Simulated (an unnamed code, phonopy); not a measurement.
Entries from a set of simulations; values are calculated unless marked as measured.

## How NaH (Fm-3m) expands on warming

It takes space group Fm-3m (No. 225, cubic). The conventional cell has a = 4.690 Å, b = 4.690 Å, c = 4.690 Å, α = 90.00°, β = 90.00°, γ = 90.00°. Nearest to Na lie 6 H at 2.34 Å. Nearest to H lie 6 Na at 2.34 Å. Farther neighbours are not listed.

```
Na H
1.0
     0.00000    2.34487    2.34487
     2.34487    0.00000    2.34487
     2.34487    2.34487    0.00000
Na H
1 1
Direct
  0.00000 0.00000 0.00000
  0.50000 0.50000 0.50000
```

```
method                                           : DFT LDA, scalar-relativistic, plane waves, PAW
program                                          : the unnamed code and phonopy 4.10.0
settings of one run                              : cutoff 487.2 eV, 8×8×8 k-mesh, fixed occupations, highest temperature 500 K, 4×4×4 q-mesh
cost                                             : 7 runs, 6.2 min in all on 2 threads of Arm Neoverse V2, shared host (the runs of this entry)
notes                                            : The program’s warnings: thermal expansion settings.
settings of these figures                        : LDA, 487.2 eV, k 8×8×8, q 4×4×4
volume expansion coefficient at 298 K            : 125.3 1e-6/K
C_P at 298 K                                     : 18.23 J/mol-atom/K
entropy at 298 K                                 : 19.65 J/mol-atom/K
isothermal bulk modulus at 298 K                 : 21.97 GPa
Grüneisen parameter at 298 K                     : 1.312
volume at 298 K                                  : 13.76 Å³/atom
principal linear expansion coefficients at 298 K : 41.77, 41.77, 41.77 1e-6/K
```

Near room temperature NaH expands by 125 × 10⁻⁶/K in volume by LDA, with C_P = 18.2 J/(mol K) per mole of atoms and B_T = 22.0 GPa. C_P at room temperature is 73 % of the classical 3R an atom; C_V is 70 %, and the rest is expansion work.

[Logs are printed without paths, hosts, clocks, repeated set-up lines and the standing remarks that a program may print on its own settings, such as how far it seeks lower states.]

[Hosts, paths, dates, database ids (printed as entryN), source tags and the programs' standing remarks are cut or masked in the printed files.]

[A step with changed settings may run another functional than the one named; its input shows which.]
